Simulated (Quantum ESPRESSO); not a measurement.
# Monolayer T-CdBr2, strain +3 %: surface electronic structure, part 2 of 4

Aim: the bands that angle-resolved photoemission would see on monolayer T-CdBr2, strain +3 %, and the vacuum level. Spin–orbit coupling is left out of the bands unless a step names it.

Quantum ESPRESSO 7.5; DFT, PBEsol, plane waves, ultrasoft GBRV pseudopotentials, scalar-relativistic.

So far, gap on the k-mesh (eV): step 2 (relaxation) 3.25.

## 3. Self-consistent run

The self-consistent run comes first.

File scf.in:

```
&control
  calculation = 'scf'
  prefix = 'pes'
  outdir = './tmp'
  pseudo_dir = './pp'
  tprnfor = .true.
/
&system
  ibrav = 0
  nat = 3
  ntyp = 2
  ecutwfc = 40.0
  ecutrho = 200.0
  occupations = 'smearing'
  nbnd = 21
  smearing = 'fd'
  degauss = 0.00147
/
&electrons
  conv_thr = 1.8e-08
  mixing_beta = 0.3
  electron_maxstep = 120
  mixing_mode = 'local-TF'
/
ATOMIC_SPECIES
Br 79.9040 br_pbesol_v1.4.uspp.F.UPF
Cd 112.4140 cd_pbesol_v1.uspp.F.UPF
CELL_PARAMETERS angstrom
 4.068500120 0.000000000 0.000000000
 -2.034250060 3.523422820 0.000000000
 0.000000000 0.000000000 18.111668750
ATOMIC_POSITIONS crystal
Br 0.333333330 0.666666670 0.583001270
Cd 0.666666670 0.333333330 0.500000000
Br 0.000000000 0.000000000 0.416998730
K_POINTS automatic
6 6 1 0 0 0
```

Launch:

```sh
$ OMP_NUM_THREADS=1 mpirun -n 4 pw.x -nk 4 -in scf.in > scf.out
```

The program printed:

```text
[banner, memory and clock lines left out]
Program PWSCF v.7.5 starts

          URL

     Message from routine setup:
     using ibrav=0 with symmetry is DISCOURAGED, use correct ibrav instead

     G-vector sticks info

     bravais-lattice index     =            0
     lattice parameter (alat)  =       7.6884  a.u.
     unit-cell volume          =    1752.0809 (a.u.)^3
     number of atoms/cell      =            3
     number of atomic types    =            2
     number of electrons       =        26.00
     number of Kohn-Sham states=           21
     kinetic-energy cutoff     =      40.0000  Ry
     charge density cutoff     =     200.0000  Ry
     scf convergence threshold =      1.8E-08
     mixing beta               =       0.3000
     number of iterations used =            8  local-TF  mixing
     Exchange-correlation= SLA  PW   PSX  PSC
                           (   1   4  10   8   0   0   0)

     celldm(1)=   7.688351  celldm(2)=   0.000000  celldm(3)=   0.000000
     celldm(4)=   0.000000  celldm(5)=   0.000000  celldm(6)=   0.000000

     crystal axes: (cart. coord. in units of alat)
               a(1) = (   1.000000   0.000000   0.000000 )
               a(2) = (  -0.500000   0.866025   0.000000 )
               a(3) = (   0.000000   0.000000   4.451682 )

     reciprocal axes: (cart. coord. in units 2 pi/alat)
               b(1) = (  1.000000  0.577351 -0.000000 )
               b(2) = (  0.000000  1.154701  0.000000 )
               b(3) = (  0.000000 -0.000000  0.224634 )

     PseudoPot. # 1 for Br read from file:
     ./pp/br_pbesol_v1.4.uspp.F.UPF
     Pseudo is Ultrasoft + core correction, Zval =  7.0
     Generated by new atomic code, or converted to UPF format
     Using radial grid of  879 points,  6 beta functions with:
                l(1) =   0
                l(2) =   0
                l(3) =   1
                l(4) =   1
                l(5) =   2
                l(6) =   2
     Q(r) pseudized with  8 coefficients,  rinner =    1.200   1.200   1.200
                                                       1.200   1.200

     PseudoPot. # 2 for Cd read from file:
     ./pp/cd_pbesol_v1.uspp.F.UPF
     Pseudo is Ultrasoft + core correction, Zval = 12.0
     Generated by new atomic code, or converted to UPF format
     Using radial grid of  889 points,  6 beta functions with:
                l(1) =   0
                l(2) =   0
                l(3) =   1
                l(4) =   1
                l(5) =   2
                l(6) =   2
     Q(r) pseudized with  6 coefficients,  rinner =    1.000   1.000   1.000
                                                       1.000   1.000

     atomic species   valence    mass     pseudopotential
     Br                7.00    79.90400     Br( 1.00)
     Cd               12.00   112.41400     Cd( 1.00)

     12 Sym. Ops., with inversion, found ( 6 have fractional translation)

   Cartesian axes

     site n.     atom                  positions (alat units)
         1        Br     tau(   1) = (  -0.0000000   0.5773500   2.5953363  )
         2        Cd     tau(   2) = (   0.5000000   0.2886750   2.2258410  )
         3        Br     tau(   3) = (   0.0000000   0.0000000   1.8563457  )

     number of k points=     7  Fermi-Dirac smearing, width (Ry)=  0.0015
                       cart. coord. in units 2pi/alat
        k(    1) = (   0.0000000   0.0000000   0.0000000), wk =   0.0555556
        k(    2) = (   0.0000000   0.1924502   0.0000000), wk =   0.3333333
        k(    3) = (   0.0000000   0.3849004   0.0000000), wk =   0.3333333
        k(    4) = (   0.0000000  -0.5773505   0.0000000), wk =   0.1666667
        k(    5) = (   0.1666667   0.2886753   0.0000000), wk =   0.3333333
        k(    6) = (   0.1666667   0.4811254   0.0000000), wk =   0.6666667
        k(    7) = (   0.3333333   0.5773505   0.0000000), wk =   0.1111111

     Dense  grid:    83771 G-vectors     FFT dimensions: (  36,  36, 160)

     Smooth grid:    59957 G-vectors     FFT dimensions: (  36,  36, 144)

     Initial potential from superposition of free atoms

     starting charge      25.4999, renormalised to      26.0000

     negative rho (up, down):  2.157E-02 0.000E+00
     Starting wfcs are   17 randomized atomic wfcs +    4 random wfcs

     per-process dynamical memory:    60.3 Mb

     Self-consistent Calculation

     iteration #  1     ecut=    40.00 Ry     beta= 0.30
     Davidson diagonalization with overlap
     ethr =  1.00E-02,  avg # of iterations =  9.7

     Threshold (ethr) on eigenvalues was too large:
     Diagonalizing with lowered threshold

     Davidson diagonalization with overlap
     ethr =  1.05E-04,  avg # of iterations = 11.3

     negative rho (up, down):  2.110E-02 0.000E+00

     total energy              =    -195.69915215 Ry
     estimated scf accuracy    <       0.03048641 Ry

     iteration #  2     ecut=    40.00 Ry     beta= 0.30
     Davidson diagonalization with overlap
     ethr =  1.17E-04,  avg # of iterations =  1.0

     negative rho (up, down):  2.027E-02 0.000E+00

     total energy              =    -195.68999477 Ry
     estimated scf accuracy    <       0.01986933 Ry

     iteration #  3     ecut=    40.00 Ry     beta= 0.30
     Davidson diagonalization with overlap
     ethr =  7.64E-05,  avg # of iterations =  2.0

     negative rho (up, down):  2.102E-02 0.000E+00

     total energy              =    -195.69308850 Ry
     estimated scf accuracy    <       0.00051957 Ry

     iteration #  4     ecut=    40.00 Ry     beta= 0.30
     Davidson diagonalization with overlap
     ethr =  2.00E-06,  avg # of iterations = 13.0

     negative rho (up, down):  2.121E-02 0.000E+00

     total energy              =    -195.69343255 Ry
     estimated scf accuracy    <       0.00018670 Ry

     iteration #  5     ecut=    40.00 Ry     beta= 0.30
     Davidson diagonalization with overlap
     ethr =  7.18E-07,  avg # of iterations =  3.7

     negative rho (up, down):  2.161E-02 0.000E+00

     total energy              =    -195.69341952 Ry
     estimated scf accuracy    <       0.00012021 Ry

     iteration #  6     ecut=    40.00 Ry     beta= 0.30
     Davidson diagonalization with overlap
     ethr =  4.62E-07,  avg # of iterations =  3.4

     negative rho (up, down):  2.173E-02 0.000E+00

     total energy              =    -195.69343404 Ry
     estimated scf accuracy    <       0.00001976 Ry

     iteration #  7     ecut=    40.00 Ry     beta= 0.30
     Davidson diagonalization with overlap
     ethr =  7.60E-08,  avg # of iterations =  8.3

     negative rho (up, down):  2.155E-02 0.000E+00

     total energy              =    -195.69345390 Ry
     estimated scf accuracy    <       0.00000657 Ry

     iteration #  8     ecut=    40.00 Ry     beta= 0.30
     Davidson diagonalization with overlap
     ethr =  2.53E-08,  avg # of iterations =  4.1

     negative rho (up, down):  2.176E-02 0.000E+00

     total energy              =    -195.69345232 Ry
     estimated scf accuracy    <       0.00002586 Ry

     iteration #  9     ecut=    40.00 Ry     beta= 0.30
     Davidson diagonalization with overlap
     ethr =  2.53E-08,  avg # of iterations =  1.7

     negative rho (up, down):  2.172E-02 0.000E+00

     total energy              =    -195.69345079 Ry
     estimated scf accuracy    <       0.00001202 Ry

     iteration # 10     ecut=    40.00 Ry     beta= 0.30
     Davidson diagonalization with overlap
     ethr =  2.53E-08,  avg # of iterations =  1.0

     negative rho (up, down):  2.162E-02 0.000E+00

     total energy              =    -195.69344824 Ry
     estimated scf accuracy    <       0.00000780 Ry

     iteration # 11     ecut=    40.00 Ry     beta= 0.30
     Davidson diagonalization with overlap
     ethr =  2.53E-08,  avg # of iterations =  1.9

     negative rho (up, down):  2.155E-02 0.000E+00

     total energy              =    -195.69344776 Ry
     estimated scf accuracy    <       0.00000227 Ry

     iteration # 12     ecut=    40.00 Ry     beta= 0.30
     Davidson diagonalization with overlap
     ethr =  8.73E-09,  avg # of iterations =  4.6

     negative rho (up, down):  2.152E-02 0.000E+00

     total energy              =    -195.69344937 Ry
     estimated scf accuracy    <       0.00000031 Ry

     iteration # 13     ecut=    40.00 Ry     beta= 0.30
     Davidson diagonalization with overlap
     ethr =  1.18E-09,  avg # of iterations =  4.9

     negative rho (up, down):  2.145E-02 0.000E+00

     total energy              =    -195.69344921 Ry
     estimated scf accuracy    <       0.00000049 Ry

     iteration # 14     ecut=    40.00 Ry     beta= 0.30
     Davidson diagonalization with overlap
     ethr =  1.18E-09,  avg # of iterations =  3.7

     negative rho (up, down):  2.142E-02 0.000E+00

     End of self-consistent calculation

          k = 0.0000 0.0000 0.0000 (  7563 PWs)   bands (ev):

   -17.3663 -16.8772 -10.5754 -10.5754 -10.4072 -10.2588 -10.2588  -6.6238
    -4.3227  -4.2463  -4.2463  -3.8072  -3.8072  -0.5513   1.4117   3.0192
     3.2252   4.0965   4.1165   4.1165   5.1736

          k = 0.0000 0.1925 0.0000 (  7477 PWs)   bands (ev):

   -17.2701 -16.8667 -10.5425 -10.5094 -10.3643 -10.2756 -10.2557  -6.7083
    -4.9579  -4.5196  -4.3369  -4.2177  -3.8015   0.1069   2.1835   3.0735
     3.4871   3.6451   4.5253   4.6422   5.2987

          k = 0.0000 0.3849 0.0000 (  7476 PWs)   bands (ev):

   -17.0574 -16.8547 -10.5058 -10.4163 -10.2826 -10.2440 -10.2127  -7.0305
    -5.9656  -4.9868  -4.9108  -4.0323  -3.8315   0.2983   2.3485   4.1174
     4.1782   4.7453   4.9621   5.1020   5.3314

          k = 0.0000-0.5774 0.0000 (  7482 PWs)   bands (ev):

   -16.9008 -16.8923 -10.5030 -10.4280 -10.2621 -10.1712 -10.1334  -7.2482
    -6.4250  -5.2013  -4.9984  -3.9586  -3.8519   0.0456   2.3666   4.4386
     4.6199   4.9742   5.7308   5.7706   6.0043

          k = 0.1667 0.2887 0.0000 (  7466 PWs)   bands (ev):

   -17.1159 -16.8541 -10.5025 -10.4054 -10.3149 -10.2861 -10.2299  -6.9124
    -5.5206  -5.3103  -4.5133  -4.1396  -3.9701   0.5468   3.0534   3.1257
     4.0127   4.1377   4.9326   5.0786   5.2882

          k = 0.1667 0.4811 0.0000 (  7499 PWs)   bands (ev):

   -16.9369 -16.8569 -10.4633 -10.3750 -10.2676 -10.2199 -10.1826  -7.1763
    -6.1578  -5.5418  -5.0327  -4.1392  -3.9162   0.4814   3.1066   4.1307
     4.7565   4.8785   5.2810   5.7077   5.9171

          k = 0.3333 0.5774 0.0000 (  7494 PWs)   bands (ev):

   -16.8666 -16.8666 -10.3598 -10.3598 -10.2462 -10.2462 -10.2243  -7.1966
    -5.9130  -5.9130  -5.5055  -4.0657  -4.0657   0.7237   3.9519   3.9519
     5.0688   5.3985   5.8231   5.8231   6.2898

     the Fermi energy is    -2.5312 ev

!    total energy              =    -195.69344936 Ry
     estimated scf accuracy    <       0.00000002 Ry
     smearing contrib. (-TS)   =       0.00000000 Ry
     internal energy E=F+TS    =    -195.69344936 Ry

     The total energy is F=E-TS. E is the sum of the following terms:
     one-electron contribution =    -590.49577308 Ry
     hartree contribution      =     305.00565912 Ry
     xc contribution           =     -78.39094483 Ry
     ewald contribution        =     168.18760942 Ry

     convergence has been achieved in  14 iterations

     negative rho (up, down):  2.142E-02 0.000E+00

     Forces acting on atoms (cartesian axes, Ry/au):

     atom    1 type  1   force =    -0.00000000   -0.00000000    0.00116784
     atom    2 type  2   force =     0.00000000    0.00000000    0.00000000
     atom    3 type  1   force =    -0.00000000    0.00000000   -0.00116784

     Total force =     0.001652     Total SCF correction =     0.000019

     XML data file, charge density, pseudopotentials, collected wavefunctions

                                        0.00s GPU  (     172 calls)
```

The job ended after 25 s (4 MPI ranks of Arm Neoverse V1, shared host).

This step gave:

```
free energy : -2662.5450 eV
```

## 4. Planar potential and vacuum level

pp.x writes the bare plus Hartree potential and average.x takes its planar mean, whose flat part in the vacuum is the vacuum level.

File pp.in:

```
&inputpp
  prefix = 'pes'
  outdir = './tmp'
  filplot = 'v.dat'
  plot_num = 11
/
```

File average.in:

```
1
v.dat
1.0
400
3
3.779
```

Launch:

```sh
$ OMP_NUM_THREADS=1 pp.x -in pp.in > pp.out
$ OMP_NUM_THREADS=1 average.x < average.in > average.out
```

The program printed:

```text
[banner, memory and clock lines left out]
Program POST-PROC v.7.5 starts

          URL

     ./tmp/pes.save/

     IMPORTANT: XC functional enforced from input :
     Exchange-correlation= PBESOL
                           (   1   4  10   8   0   0   0)
     Any further DFT definition will be discarded
     Please, verify this is what you really want

     G-vector sticks info

     negative rho (up, down):  2.142E-02 0.000E+00

     Calling punch_plot, plot_num =  11
     Writing data to file  v.dat
     Message from routine chdens:
     namelist plot not found or invalid, exiting
```

Wall time 2.2 s (1 MPI rank).

Numbers from this step:

* ionisation potential, upper face: 7.319 eV
* upper vacuum level less the lowest empty level (Kohn–Sham affinity): 4.069 eV
* ionisation potential, lower face: 7.319 eV

From the valence-band maximum. The planar mean, electrostatic potential by z:

```
z (Å)  planar mean, electrostatic potential (eV)
  0.0                                       7.32
  0.5                                       7.32
  1.0                                       7.32
  1.5                                       7.32
  2.0                                       7.32
  2.5                                       7.32
  3.0                                       7.32
  3.5                                       7.32
  4.0                                       7.32
  4.5                                       7.32
  5.0                                       7.31
  5.5                                       7.26
  6.0                                       7.03
  6.5                                       5.91
  7.0                                       2.09
  7.5                                       8.63
  8.0                                      0.648
  8.5                                      -1.82
  9.0                                      -3.91
  9.5                                      -2.37
 10.0                                     -0.930
 10.5                                       8.39
 11.0                                       2.83
 11.5                                       5.31
 12.0                                       6.91
 12.5                                       7.24
 13.0                                       7.30
 13.5                                       7.32
 14.0                                       7.32
 14.5                                       7.32
 15.0                                       7.32
 15.5                                       7.32
 16.0                                       7.32
 16.5                                       7.32
 17.0                                       7.32
 17.5                                       7.32
 18.0                                       7.32
```

(Part 2 of 4 ends here.)

[Logs are printed without paths, hosts, clocks, repeated set-up lines and the standing remarks that a program may print on its own settings, such as how far it seeks lower states.]

[Hosts, paths, dates, database ids (printed as entryN), source tags and the programs' standing remarks are cut or masked in the printed files.]

[Maps of the electrostatic potential energy from the unnamed code leave out the sawtooth potential of an applied field or a dipole correction, so their vacuum need not be flat; work functions include it.]
